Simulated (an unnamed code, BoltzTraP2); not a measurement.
# CdTe: deformation potentials from strained cells

Wanted: volume and shear deformation potentials of CdTe, with elastic constants from the same runs. The cell was relaxed beforehand at this level; its volume lies 6.9 % under that of the starting entry.

Program: the unnamed code. Level of theory: DFT LDA, scalar-relativistic, plane waves, PAW. Results are calculated unless marked as measured.

### 1. The starting structure

It takes space group P6_3mc (No. 186, hexagonal). Conventional cell: a = 4.524 Å, b = 4.524 Å, c = 7.428 Å, α = 90.00°, β = 90.00°, γ = 120.00°. Nearest to Cd lie 4 Te at 2.77 to 2.78 Å. Nearest to Te lie 4 Cd at 2.77 to 2.78 Å. Farther neighbours and most contacts between anions are not listed.

### 2. Tight relaxation

The runs that follow take small differences, which need a base closer to rest than an ordinary relaxation gives.

The input, input.yaml:

```yaml
crystal:
  lattice:
    - [4.5244799247, 2.819e-07, 0.0]
    - [-2.2622402065, 3.9183144127, 0.0]
    - [0.0, 0.0, 7.427892866]
  atoms:
    - { symbol: Cd, position: [0.3333333333, 0.6666666667, 0.0004226361] }
    - { symbol: Cd, position: [0.6666666667, 0.3333333333, 0.5004226361] }
    - { symbol: Te, position: [0.3333333333, 0.6666666667, 0.3745773639] }
    - { symbol: Te, position: [0.6666666667, 0.3333333333, 0.8745773639] }
kpoints:
  mp_grid: { grid: [9, 9, 6] }
hamiltonian:
  xc: lda
scf:
  occupations: { method: fixed }
output:
  forces: true
  stress: true
  eigenvalues: true
  write_density: true
  write_potential: true
  elf: true
  volumetric_format: npy
relax:
  adjacent_minimum: "off"
  f_tol: 0.001
  max_steps: 60
  cell: { stress_tol: 0.01 }
```

Started as:

```
dft run input.yaml --threads 2 --pin off --max-ram 5120MiB --backend cpu --events-out ev --progress --plain --runs-dir out
```

Numbers of over 12 decimals in the logs are rounded to 6 here.

Output:

```text
Engine: dft, aarch64-unknown-linux-gnu
Pseudopotentials: kind: paw
Pseudopotential: Cd, paw, valence charge 20, recommended cutoff 420 eV (normal), Cd.paw
Pseudopotential: Te, paw, valence charge 16, recommended cutoff 420 eV (normal), Te.paw
Functional definition: SPW92
  exchange = slater_x
  correlation = pw_c
Crystal: 4 atoms, lattice volume = 131.684 Å³
Basis set: ecut = 420 eV, 2563 PW (Γ)
[...]
cell:  # Å, volume = 131.6249 Å³
    - [4.523693, 2.818610574205469e-7, 0]
    - [-2.261847, 3.917633, 0]
    - [0, 0, 7.427133]
  atoms:
    - { symbol: Cd, position: [0.333333, 0.666667, 0.000433962] }
    - { symbol: Cd, position: [0.666667, 0.333333, 0.500434] }
    - { symbol: Te, position: [0.333333, 0.666667, 0.374566] }
    - { symbol: Te, position: [0.666667, 0.333333, 0.874566] }
[key lines of the parts left out:]
SCF converged after 5 iterations
Free energy (F): -29891.607677 eV
Fermi energy:    7.645087 eV
P = ⅓ Tr σ = 0.0090 GPa (0.090 kbar)
```

Run time: 78 s. Hardware: 2 threads of Arm Neoverse N1, shared host; peak memory 0.49 GiB; 2.6 min of CPU time.

Little changed from the start: no atom moved by 0.005 Å and no cell edge by 0.1 %.

Numbers from this step:

| Quantity | Value |
| --- | --- |
| free energy | -29891.6077 eV |
| pressure | 0.009012 GPa |
| energy per atom | -7472.9019 eV |
| volume per atom | 32.91 Å³ |
| VBM k | 0, 0, 0 |
| CBM k | 0, 0, 0 |
| gap on the ground-state mesh | 0.6547 eV |
| direct gap on the ground-state mesh | 0.6547 eV |

### 3. Effective masses

Central differences along 13 directions give the curvature at each extremum. Two step lengths are used, which the caption names.

The input, input.yaml:

```yaml
crystal:
  lattice:
    - [4.5236933294, 2.819e-07, 0.0]
    - [-2.2618469088, 3.9176332013, 0.0]
    - [0.0, 0.0, 7.4271334349]
  atoms:
    - { symbol: Cd, position: [0.3333333333, 0.6666666667, 0.000433962] }
    - { symbol: Cd, position: [0.6666666667, 0.3333333333, 0.500433962] }
    - { symbol: Te, position: [0.3333333333, 0.6666666667, 0.374566038] }
    - { symbol: Te, position: [0.6666666667, 0.3333333333, 0.874566038] }
kpoints:
  mp_grid: { grid: [9, 9, 6] }
hamiltonian:
  xc: lda
scf:
  occupations: { method: gaussian, width: 0.01 }
  n_extra_bands: 10
output:
  eigenvalues: true
  eigenstates:
    kpoints:
      - [0.0, 0.0, 0.0]
      - [0.005759745, -0.002879873, 0.0]
      - [0.0, 0.004988086, 0.0]
      - [0.0, 0.0, 0.00945652]
      - [0.004072755, 0.001490731, 0.0]
      - [0.004072755, -0.005563487, 0.0]
      - [0.004072755, -0.002036378, 0.006686769]
      - [0.004072755, -0.002036378, -0.006686769]
      [... 98 more points cut here ...]
checkpoint:
  read: start.run
  write: ck
  compress: false
  write_wavefunctions: false
  write_every: 100000
```

Output:

```text
[...]
Crystal: 4 atoms, lattice volume = 131.625 Å³
Basis set: ecut = 420 eV, 2563 PW (Γ)
Bands: 46, of which v1, the nominal top of the filled ones, is band 36 counted from 1 (35 counted from 0)
Symmetry: 12 space group operations
[...]
k-points: 48 of 486 (time reversal used)
[...]
--- Band table (eV; the first three rows and the last of 48) ---
  k-point 0: bands = [... 32 lower, 6.7886, 7.5581, 7.6451, 7.6451, 8.2997, 9.1498, 12.0822, 12.0822, ... 6 higher]
  k-point 1: bands = [... 32 lower, 6.8388, 6.8388, 7.5786, 7.5786, 8.9697, 9.2080, 12.1369, 12.1369, ... 6 higher]
  k-point 2: bands = [... 32 lower, 6.9802, 6.9802, 7.4051, 7.4051, 9.3700, 9.5434, 12.1543, 12.3001, ... 6 higher]
  k-point 47: bands = [... 32 lower, 4.9683, 4.9683, 6.3780, 6.3780, 10.4397, 10.4397, 12.5146, 12.5146, ... 6 higher]
[key lines of the parts left out:]
SCF converged after 3 iterations
Free energy (F): -29891.607677 eV
Fermi energy:    7.972471 eV
```

The job ended after 70 s (2 threads; peak memory 0.56 GiB; 2.3 min of CPU time).

This step gave:

```yaml
gap: 0.6547 eV
least_direct_gap_at_the_extrema: 0.6547 eV
```

Principal masses from central differences at 0.008 and 0.03 1/Å; none where several bands meet, where no mass tensor could be fitted or where the gap at the point is too small for a parabola. Band extrema:

```tsv
band	point	k1	k2	k3	valleys in the zone	degeneracy	E - E_VBM (eV)	direct gap there (eV)	m1 (m_e)	m2 (m_e)	m3 (m_e)	DOS mass of one valley (m_e)	conductivity mass (m_e)	non-parabolicity (1/eV)
conduction	Γ	0	0	0	1	1	0.6547	0.6547	0.0525	0.0561	0.0561	0.0549	0.0549	1.4
valence	Γ	0	0	0	1	2	0	0.6547	-	-	-	-	-	-
```

The refined gap is 0.655 eV, within a few meV of the value on the ground-state mesh. Spin–orbit coupling is left out, and with these heavy atoms it can move the edges and change the masses.

### 4. Strained cell: uniform, +0.5 %

Uniform scaling of the cell gives the volume potentials and the stiffness against it.

The cell differs from the one that the last finished run ended in (a 4.524 → 4.546 Å, b 4.524 → 4.546 Å, c 7.427 → 7.464 Å).

The input, input.yaml:

```yaml
crystal:
  lattice:
    - [4.546311796, 2.833e-07, 0.0]
    - [-2.2731561433, 3.9372213673, 0.0]
    - [0.0, 0.0, 7.4642691021]
  atoms:
    - { symbol: Cd, position: [0.3333333333, 0.6666666667, 0.000433962] }
    - { symbol: Cd, position: [0.6666666667, 0.3333333333, 0.500433962] }
    - { symbol: Te, position: [0.3333333333, 0.6666666667, 0.374566038] }
    - { symbol: Te, position: [0.6666666667, 0.3333333333, 0.874566038] }
kpoints:
  mp_grid: { grid: [6, 6, 4] }
hamiltonian:
  xc: lda
scf:
  occupations: { method: gaussian, width: 0.01 }
  n_extra_bands: 8
output:
  forces: true
  stress: true
  eigenvalues: true
  eigenstates: { kpoints: [[0.0, 0.0, 0.0], [0.0, 0.0, 0.0]] }
  write_potential: true
  volumetric_format: npy
relax:
  adjacent_minimum: "off"
  f_tol: 0.002
  max_steps: 30
```

Output:

```text
[...]
--- Relaxed structure (2 steps of the walk, 2 accepted, 0 SCFs on fresh bases) ---
  F+E_penalty+E_count = -29891.59621728 eV   max|allowed force component| = 5.821e-5 eV/Å
  atoms:
    - { symbol: Cd, position: [0.333333, 0.666667, 0.000433962] }
    - { symbol: Cd, position: [0.666667, 0.333333, 0.500434] }
    - { symbol: Te, position: [0.333333, 0.666667, 0.374566] }
    - { symbol: Te, position: [0.666667, 0.333333, 0.874566] }
[key lines of the parts left out:]
SCF converged after 3 iterations
Free energy (F): -29891.596217 eV
Fermi energy:    7.731799 eV
P = ⅓ Tr σ = -0.6462 GPa (-6.462 kbar)
```

Elapsed: 21 s, on 2 threads; peak memory 0.4 GiB.

Hardly anything moved in the relaxation; the energy changed by under 0.2 meV an atom.

From the run's Fermi level; bands 1 to 36 are filled. Levels at the listed points:

```tsv
k1	k2	k3	band 34 (eV)	band 35 (eV)	band 36 (eV)	band 37 (eV)	band 38 (eV)	band 39 (eV)
0	0	0	-0.3882	-0.3029	-0.3029	0.3028	1.189	4.143
0	0	0	-0.3882	-0.3029	-0.3029	0.3028	1.189	4.143
```

The pressure is -0.65 GPa.

### 5. Strained cell: uniform, -0.5 %

The same strain reversed: the difference of the two runs gives the linear term.

The cell differs from the one that the last finished run ended in (a 4.546 → 4.501 Å, b 4.546 → 4.501 Å, c 7.464 → 7.390 Å).

input.yaml: that of step 4 with these lines changed.

```diff
@@ -2,5 +2,5 @@
   lattice:
-    - [4.546311796, 2.833e-07, 0.0]
-    - [-2.2731561433, 3.9372213673, 0.0]
-    - [0.0, 0.0, 7.4642691021]
+    - [4.5010748627, 2.805e-07, 0.0]
+    - [-2.2505376743, 3.8980450353, 0.0]
+    - [0.0, 0.0, 7.3899977677]
   atoms:
```

Output:

```text
[...]
Crystal: 4 atoms, lattice volume = 129.660 Å³
Basis set: ecut = 420 eV, 2539 PW (Γ)
Bands: 44, of which v1, the nominal top of the filled ones, is band 36 counted from 1 (35 counted from 0)
Symmetry: 12 space group operations
[...]
k-points: 21 of 144 (time reversal used)
[...]
--- Relaxed structure (3 steps of the walk, 3 accepted, 0 SCFs on fresh bases) ---
  F+E_penalty+E_count = -29891.59557898 eV   max|allowed force component| = 3.082e-6 eV/Å
  atoms:
    - { symbol: Cd, position: [0.333333, 0.666667, 0.000504974] }
    - { symbol: Cd, position: [0.666667, 0.333333, 0.500505] }
    - { symbol: Te, position: [0.333333, 0.666667, 0.374495] }
    - { symbol: Te, position: [0.666667, 0.333333, 0.874495] }
[key lines of the parts left out:]
SCF converged after 4 iterations
Free energy (F): -29891.595579 eV
Fermi energy:    8.221840 eV
P = ⅓ Tr σ = 0.7352 GPa (7.352 kbar)
```

Wall time 30 s (2 threads); peak memory 0.4 GiB.

Hardly anything moved in the relaxation; the energy changed by under 0.2 meV an atom.

From the run's Fermi level; bands 1 to 36 are filled. Levels at the listed points:

```tsv
k1	k2	k3	band 34 (eV)	band 35 (eV)	band 36 (eV)	band 37 (eV)	band 38 (eV)	band 39 (eV)
0	0	0	-0.4415	-0.3502	-0.3502	0.3501	1.164	4.072
0	0	0	-0.4415	-0.3502	-0.3502	0.3501	1.164	4.072
```

The pressure is 0.74 GPa.

### 6. Strained cell: along x, +0.5 %

A stretch along x gives the potentials and stresses for that axis.

The cell differs from the one that the last finished run ended in (a 4.501 → 4.546 Å, b 4.501 → 4.529 Å, c 7.390 → 7.427 Å).

input.yaml: that of step 5 with these lines changed.

```diff
@@ -2,5 +2,5 @@
   lattice:
-    - [4.5010748627, 2.805e-07, 0.0]
-    - [-2.2505376743, 3.8980450353, 0.0]
-    - [0.0, 0.0, 7.3899977677]
+    - [4.546311796, 2.819e-07, 0.0]
+    - [-2.2731561433, 3.9176332013, 0.0]
+    - [0.0, 0.0, 7.4271334349]
   atoms:
```

Output:

```text
[...]
--- Relaxed structure (5 steps of the walk, 5 accepted, 0 SCFs on fresh bases) ---
  F+E_penalty+E_count = -29891.59959885 eV   max|allowed force component| = 4.302e-4 eV/Å
  atoms:
    - { symbol: Cd, position: [0.333661, 0.667322, 0.000202114] }
    - { symbol: Cd, position: [0.666339, 0.332678, 0.500202] }
    - { symbol: Te, position: [0.332331, 0.664663, 0.374798] }
    - { symbol: Te, position: [0.667669, 0.335337, 0.874798] }
[key lines of the parts left out:]
SCF converged after 4 iterations
Free energy (F): -29891.599599 eV
Fermi energy:    7.896099 eV
P = ⅓ Tr σ = -0.2070 GPa (-2.070 kbar)
```

It took 87 s on 2 threads; peak memory 0.46 GiB.

The steps of the relaxation:

```tsv
step	energy less that of the first step (eV)	largest force component (eV/Å)
1	0.0000	0.0310
2	-0.0001	0.0252
3	-0.0002	0.0011
4	-0.0002	0.0011
5	-0.0002	0.0004
```

Forces are held to the 4 operations that the run works with; a distortion that breaks them can't arise in this run.

The relaxed structure:

```xyz
4
Lattice="4.5463 0.0000 0.0000 -2.2732 3.9176 0.0000 0.0000 0.0000 7.4271" Properties=species:S:1:pos:R:3 pbc="T T T"
Cd    0.0000    2.6143    0.0015
Cd    2.2732    1.3033    3.7151
Te    0.0000    2.6039    2.7837
Te    2.2732    1.3137    6.4972
```

From the run's Fermi level; bands 1 to 36 are filled. Levels at the listed points:

```tsv
k1	k2	k3	band 34 (eV)	band 35 (eV)	band 36 (eV)	band 37 (eV)	band 38 (eV)	band 39 (eV)
0	0	0	-0.4003	-0.3355	-0.3166	0.3166	1.157	4.088
0	0	0	-0.4003	-0.3355	-0.3166	0.3166	1.157	4.088
```

### 7. Strained cell: along x, -0.5 %

The same strain reversed: the difference of the two runs gives the linear term.

The cell differs from the one that the last finished run ended in (a 4.546 → 4.501 Å, b 4.529 → 4.518 Å, γ 120.1 → 119.9°).

input.yaml: that of step 6 with these lines changed.

```diff
@@ -2,4 +2,4 @@
   lattice:
-    - [4.546311796, 2.819e-07, 0.0]
-    - [-2.2731561433, 3.9176332013, 0.0]
+    - [4.5010748627, 2.819e-07, 0.0]
+    - [-2.2505376743, 3.9176332013, 0.0]
     - [0.0, 0.0, 7.4271334349]
```

Output:

```text
[...]
Crystal: 4 atoms, lattice volume = 130.967 Å³
Basis set: ecut = 420 eV, 2555 PW (Γ)
Bands: 44, of which v1, the nominal top of the filled ones, is band 36 counted from 1 (35 counted from 0)
Symmetry: 4 space group operations
[...]
k-points: 39 of 144 (time reversal used)
[...]
--- Relaxed structure (4 steps of the walk, 4 accepted, 0 SCFs on fresh bases) ---
  F+E_penalty+E_count = -29891.59934254 eV   max|allowed force component| = 3.457e-4 eV/Å
  atoms:
    - { symbol: Cd, position: [0.333201, 0.666401, 0.000739986] }
    - { symbol: Cd, position: [0.666799, 0.333599, 0.500740] }
    - { symbol: Te, position: [0.334180, 0.668360, 0.374260] }
    - { symbol: Te, position: [0.665820, 0.331640, 0.874260] }
[key lines of the parts left out:]
SCF converged after 3 iterations
Free energy (F): -29891.599343 eV
Fermi energy:    8.062602 eV
P = ⅓ Tr σ = 0.2482 GPa (2.482 kbar)
```

The job ended after 70 s (2 threads; peak memory 0.46 GiB; 2.3 min of CPU time).

Relaxation path:

```tsv
step	energy less that of the first step (eV)	largest force component (eV/Å)
1	0.0000	0.0326
2	-0.0001	0.0286
3	-0.0003	0.0004
4	-0.0003	0.0003
```

The run keeps the 4 symmetry operations that it works with, so distortions that break them were not tested.

The relaxed structure:

```
Cd Te
1.0
     4.50107    0.00000    0.00000
    -2.25054    3.91763    0.00000
     0.00000    0.00000    7.42713
Cd Te
2 2
Direct
  0.33320 0.66640 0.00074
  0.66680 0.33360 0.50074
  0.33418 0.66836 0.37426
  0.66582 0.33164 0.87426
```

From the run's Fermi level; bands 1 to 36 are filled. Levels at the listed points:

```tsv
k1	k2	k3	band 34 (eV)	band 35 (eV)	band 36 (eV)	band 37 (eV)	band 38 (eV)	band 39 (eV)
0	0	0	-0.4389	-0.3468	-0.326	0.326	1.187	4.081
0	0	0	-0.4389	-0.3468	-0.326	0.326	1.187	4.081
```

First to last step the energy falls by 0.000 eV; the largest move, 0.007 Å, is that of Te3 and 1 other atom alike.

(Continued in part 2 of 2.)

[Launcher and loader lines and one remark on files are left out of these logs.]

[Logs are printed without paths, hosts, clocks, repeated set-up lines and the standing remarks that a program may print on its own settings, such as how far it seeks lower states.]

[Hosts, paths, dates, database ids (printed as entryN), source tags and the programs' standing remarks are cut or masked in the printed files.]
